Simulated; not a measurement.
# Band gap of Cs2InAgBr6 (Fm-3m) from density functionals to GW, part 2 of 2

Aim: the gap of Cs2InAgBr6 (Fm-3m) at several levels of theory on one structure, with the time that each takes.

Density functionals, hybrids and G0W0, plane waves, PAW. Known limits of the many-body steps: finite bands, screening cutoff and k mesh; no spin-orbit coupling in G0W0; d shells not analysed; screening cutoff under 40 eV in some runs.

So far. Step 5 (HSE06 on the 2×2×2 mesh): Over mesh and listed points the gap is 1.313 eV, direct, at k = Γ. HSE06 against r2SCAN: 1.313 − 0.722 = +0.591 eV. The runs also differ in mesh (4×4×4 and 2×2×2) and plane-wave cutoff (500 eV and 420 eV), so how much of this comes from the functional alone is not known. Step 6 (PBE0 on the 2×2×2 mesh): Over mesh and listed points the gap is 1.998 eV, from k = (0.500, 0.000, 0.500) to k = Γ. The least direct gap found is 2.001 eV, at k = Γ.

In doubt: one-shot GW on d or f shells is unsure (steps 7, 8), so the values of those runs are not to be relied on; masses and optical values from hybrid runs of this build are listed as unsure (step 8), which bears on the screening that GW takes from such a start.

**7. G0W0@r2SCAN, 2×2×2 mesh, 993 empty bands, screening to 120 eV**

G0W0 replaces the xc potential by a self-energy built once from the orbitals of the start. Levels are corrected in the window of bands that the input names, at points of the mesh.

This step: G0W0 on r2SCAN, plane waves, PAW.

Input file input.yaml:

```yaml
crystal:
  lattice:
    - [0.0, 5.5, 5.5]
    - [5.5, 0.0, 5.5]
    - [5.5, 5.5, 0.0]
  atoms:
    - { symbol: Cs, position: [0.75, 0.75, 0.75] }
    - { symbol: Cs, position: [0.25, 0.25, 0.25] }
    - { symbol: In, position: [0.0, 0.0, 0.0] }
    - { symbol: Ag, position: [0.5, 0.5, 0.5] }
    - { symbol: Br, position: [0.755241594, 0.244758406, 0.244758406] }
    - { symbol: Br, position: [0.244758406, 0.244758406, 0.755241594] }
    - { symbol: Br, position: [0.244758406, 0.755241594, 0.755241594] }
    - { symbol: Br, position: [0.244758406, 0.755241594, 0.244758406] }
    - { symbol: Br, position: [0.755241594, 0.244758406, 0.755241594] }
    - { symbol: Br, position: [0.755241594, 0.755241594, 0.244758406] }
kpoints:
  mp_grid: { grid: [2, 2, 2] }
hamiltonian:
  xc: r2scan
scf:
  occupations: { method: fixed }
gw:
  n_empty_bands: 993
  ecut_chi: 120.0
  qp_bands: [v3, c3]
  qp_kpoints: band_edges
  screening: { model: contour_deformation }
```

On the command line:

```console
$ dft run input.yaml --threads 3 --pin off --max-ram 92160MiB --backend cuda --events-out ev --progress --plain --runs-dir out --devices 1 --max-vram 13GiB
```

Numbers of over 12 decimals in the logs are rounded to 6 here.

Output:

```text
GPUs: using 1 of 1 available (devices: 1).
[...]
GPU FFT provider: cuFFT
GPU libraries: cuBLAS 13.8.2, cuFFT 12.4.0, cuSOLVER 12.3.4
Crystal: 10 atoms, lattice volume = 332.750 Å³
Basis set: ecut = 500 eV, 8393 PW (Γ), exchange–correlation on 240×240×240 points (64 copies of the dense FFT grid, shifted against one another)
Bands: 56, of which v1, the nominal top of the filled ones, is band 46 counted from 1 (45 counted from 0)
[...]
1    45      3.2080   -24.6490     3.0201   -20.9230  0.7482     2.4802     2.5021  root
[...]
2    46      3.7398   -26.4786     2.9411   -22.9743  0.7517     3.1655     3.1766  root
     2    47      7.0782   -13.7846    -3.3926   -17.6901  0.7675     7.5737     7.5909  root
     2    48      9.6631   -10.0615    -4.7081   -15.2429  0.7325    10.1271    10.1365  root
     2    49      9.9842    -7.3327    -4.1498   -11.7824  0.7800    10.2857    10.2840  root
[key lines of the parts left out:]
SCF converged after 7 iterations
Free energy (F): -41358.356655 eV
Fermi energy:    3.746470 eV
```

Elapsed: 32 s, on 1 × NVIDIA H100 80GB HBM3 (shared by 6 runs) with 3 threads of AMD EPYC 7R13 (Zen 3), shared host; peak memory 3 GiB; 43 s of CPU time.

This step gave:

```
bands summed                                    : 1039
RPA ε∞ on this mesh (eigenvalues)               : 4.730, 4.730, 4.730
plane waves in the screening matrix             : 965
G0W0 gap over the corrected points              : 1.592 eV
k of the valence top                            : 0, 0, 0
k of the conduction bottom                      : 0, 0, 0
starting gap on the mesh                        : 0.7060 eV
Z at the valence top                            : 0.7515
Z at the conduction bottom                      : 0.7877
least direct G0W0 gap over the corrected points : 1.592 eV
```

Over all 3 irreducible mesh points the G0W0 gap is 1.592 eV, direct, at k = Γ. The r2SCAN gap of this run on the mesh is 0.706 eV. The two states that bound the G0W0 gap lie that far apart at the start, so the correction of the gap is 1.592 − 0.706 = +0.886 eV.

**8. G0W0@HSE06, 2×2×2 mesh, 461 empty bands, screening to 72 eV**

This step: G0W0 on HSE06, plane waves, PAW.

input.yaml: that of step 7 with these lines changed.

```diff
@@ -19,3 +19,3 @@
 hamiltonian:
-  xc: r2scan
+  xc: hse06
 scf:
@@ -23,4 +23,4 @@
 gw:
-  n_empty_bands: 993
-  ecut_chi: 120.0
+  n_empty_bands: 461
+  ecut_chi: 72
   qp_bands: [v3, c3]
```

Output:

```text
GPUs: using 1 of 1 available (devices: 1).
[...]
GPU FFT provider: cuFFT
GPU libraries: cuBLAS 13.8.2, cuFFT 12.4.0, cuSOLVER 12.3.4
Crystal: 10 atoms, lattice volume = 332.750 Å³
Basis set: ecut = 420 eV, 6423 PW (Γ)
Bands: 56, of which v1, the nominal top of the filled ones, is band 46 counted from 1 (45 counted from 0)
Symmetry: 48 space group operations
[...]
k-points: 3 of 8
[...]
1    44      2.4026   -19.8561     2.4757   -16.9732  0.7857     1.9920     1.9954  root
     1    45      2.6821   -23.0620     2.7709   -20.0535  0.7838     2.4434     2.4445  root
[...]
2    46      3.2636   -25.0564     2.7254   -22.2500  0.7876     3.1826     3.1827  root
     2    47      7.3084   -13.1410    -3.1315   -16.9478  0.7968     7.9952     7.9837  root
     2    48     10.0580    -9.7396    -4.2384   -14.4983  0.7766    10.5891    10.5783  root
     2    49     10.1149    -7.2233    -3.8371   -11.5211  0.8038    10.5797    10.5756  root
[key lines of the parts left out:]
Free energy (F): -41269.516755 eV
Fermi energy:    3.268670 eV
```

The job ended after 46 s (1 × NVIDIA H100 80GB HBM3 (shared by 6 runs) with 3 threads; peak memory 1.8 GiB).

Numbers from this step:

| Quantity | Value |
| --- | --- |
| bands summed | 507 |
| RPA ε∞ on this mesh (eigenvalues) | 3.944, 3.944, 3.944 |
| plane waves in the screening matrix | 459 |
| G0W0 gap over the corrected points | 1.907 eV |
| k of the valence top | 0, 0, 0 |
| k of the conduction bottom | 0, 0, 0 |
| starting gap on the mesh | 1.313 eV |
| Z at the valence top | 0.7873 |
| Z at the conduction bottom | 0.8150 |
| least direct G0W0 gap over the corrected points | 1.907 eV |

Over all 3 irreducible mesh points the G0W0 gap is 1.907 eV, direct, at k = Γ. The HSE06 gap of this run on the mesh is 1.313 eV. The two states that bound the G0W0 gap lie that far apart at the start, so the correction of the gap is 1.907 − 1.313 = +0.594 eV. G0W0@HSE06 against G0W0@r2SCAN with 507 bands (a further run, in the table below): 1.907 − 1.545 = +0.362 eV. The runs also differ in plane-wave cutoff (500 eV and 420 eV), so how much of this comes from the start alone is not known.

**9. The ladder**

Each gap is the least one over the points named; times are wall times on shared hosts, not benchmarks. A G0W0 time includes the run's own self-consistent start. Runs with listed points see these and the mesh alone, so an edge that moves elsewhere is missed. Rows marked * are further runs, not shown as steps, whose inputs differ from the G0W0 step on the same start in the columns given; solver thresholds can differ too.

```tsv
level	mesh	files, cutoff	bands summed, screening	points	gap (eV)	valence top	conduction bottom	least direct gap (eV)	time
LDA	4×4×4	soft_2 PAW, 420 eV	-	mesh and listed points	none	-	-	0.000	9.6 s
r2SCAN	4×4×4	soft_2 PAW, 500 eV	-	mesh and path	0.722	Γ	Γ	0.722	13 s
r2SCAN+SOC	4×4×4	soft_2 PAW, 500 eV	-	mesh and listed points	0.699	Γ	Γ	0.699	15 s
HSE06	2×2×2	soft_2 PAW, 420 eV	-	mesh and listed points	1.313	Γ	Γ	1.313	21 s
PBE0	2×2×2	soft_2 PAW, 420 eV	-	mesh and listed points	1.998	(0.500, 0.000, 0.500)	Γ	2.001	24 s
G0W0@r2SCAN*	2×2×2	soft_2 PAW, 500 eV	209, 36 eV	all 3 irreducible mesh points	1.796	Γ	Γ	1.796	9.8 s
G0W0@r2SCAN*	2×2×2	soft_2 PAW, 500 eV	507, 72 eV	all 3 irreducible mesh points	1.545	Γ	Γ	1.545	16 s
G0W0@r2SCAN	2×2×2	soft_2 PAW, 500 eV	1039, 120 eV	all 3 irreducible mesh points	1.592	Γ	Γ	1.592	32 s
G0W0@HSE06	2×2×2	soft_2 PAW, 420 eV	507, 72 eV	all 3 irreducible mesh points	1.907	Γ	Γ	1.907	46 s
```

**10. Summary of results**

```yaml
lda_over_mesh_and_listed_points: none
r2scan_over_mesh_and_path: 0.722 eV
r2scan_soc_over_mesh_and_listed_points: 0.699 eV
hse06_over_mesh_and_listed_points: 1.313 eV
pbe0_over_mesh_and_listed_points: 1.998 eV
g0w0_r2scan_1039_bands_2x2x2_over_all_3_irreducible_mesh_points: 1.592 eV
g0w0_hse06_over_all_3_irreducible_mesh_points: 1.907 eV
known_limits: finite bands, screening cutoff and k mesh; no spin-orbit coupling in G0W0; d shells not analysed; screening cutoff under 40 eV in some runs
```

The rows run from 0.699 eV (r2SCAN+SOC) to 1.998 eV (PBE0). They differ in mesh, plane-wave cutoff, bands and screening cutoff of G0W0 and the points over which the gap was sought as well as in level, so only pairs that share these are like for like. r2SCAN+SOC against r2SCAN: 0.699 − 0.722 = −0.023 eV, with the same mesh, set of files (read in its fully relativistic form for the spin-orbit run) and cutoff, and both edges at the same k points. The spin-orbit run sees mesh and listed points alone, so its gap is an upper bound: the coupling can move an edge off these points, and the change over the zone, its sign included where it is small, is not known. G0W0@r2SCAN (1039 bands, 2×2×2) moves the gap of its own start on the mesh by 1.592 − 0.706 = +0.886 eV, between the same two levels. Both edges that r2SCAN shows over mesh and path lie at k points where levels were corrected. Levels at other points were not corrected, so a lower G0W0 gap elsewhere in the zone is not ruled out. G0W0@HSE06 moves the gap of its own start on the mesh by 1.907 − 1.313 = +0.594 eV, between the same two levels. Both edges that HSE06 shows over mesh and listed points lie at k points where levels were corrected. Levels at other points were not corrected, so a lower G0W0 gap elsewhere in the zone is not ruled out. What spin-orbit coupling does to the G0W0 levels was not computed, so no sum with the G0W0 gap is formed. For G0W0@r2SCAN: from 209 bands and 36 eV to 1039 bands and 120 eV the gap moves by 1.592 − 1.796 = −0.204 eV (rung by rung 1.796, 1.545, 1.592 eV); bands and screening cutoff rise together, so their parts are not told apart. The gap turns back along the series (1.796, 1.545, 1.592 eV), so no line is drawn and the limit is not known. The other G0W0 rows are shown at one basis each (507 bands), so their distance from the limit is not known here. The G0W0 runs are scalar-relativistic. One-shot GW is known to converge slowly in bands for compounds with shallow d shells. The cell holds Ag and In; the filling of the d shell and its place against the gap were not analysed here. No pair of G0W0 runs that differ in the mesh alone is shown (2×2×2 is a supercell whose nearest images lie 16 Å apart), so the error from the mesh is not known here. G0W0@r2SCAN runs of this series with other atomic data on the same mesh, not shown as steps, give 1.554 eV (hard PAW, 870 eV, 541 bands, screening to 72 eV; the table's row with the same empty bands and screening cutoff has 1.545 eV); where bands and cutoffs differ too, the part of the files is not isolated. A screening cutoff under 40 eV is crude: G0W0@r2SCAN with 209 bands at 36 eV. Failed or unusable runs of this series, left out of the table: G0W0@LDA (2×2×2 mesh, soft_2 PAW files, 420 eV, 461 empty bands) did not converge.

[Paths, hosts, dates, memory and timing lines, banners, echoed tables and standing remarks are left out of the program output.]

[Logs are printed without paths, hosts, clocks, repeated set-up lines and the standing remarks that a program may print on its own settings, such as how far it seeks lower states.]

[Runs of the session that timed out or met a known fault of the program may be left out.]

[Cells called generated may have been cut or substituted from an entry of the Crystallography Open Database or the Materials Project.]

[Hosts, paths, dates, database ids (printed as entryN), source tags and the programs' standing remarks are cut or masked in the printed files.]

[Where an RPA ε∞ is given, it is that of the G0W0 mesh and is not shown converged in it. Names of k-points follow the symmetry that the program found, which can be lower than the space group named. Band edges on a path are those of the sampled points; other points can move an edge, and change direct to indirect where valleys lie close.]

[Hybrid gaps are those of their k-mesh and are not shown converged in it.]
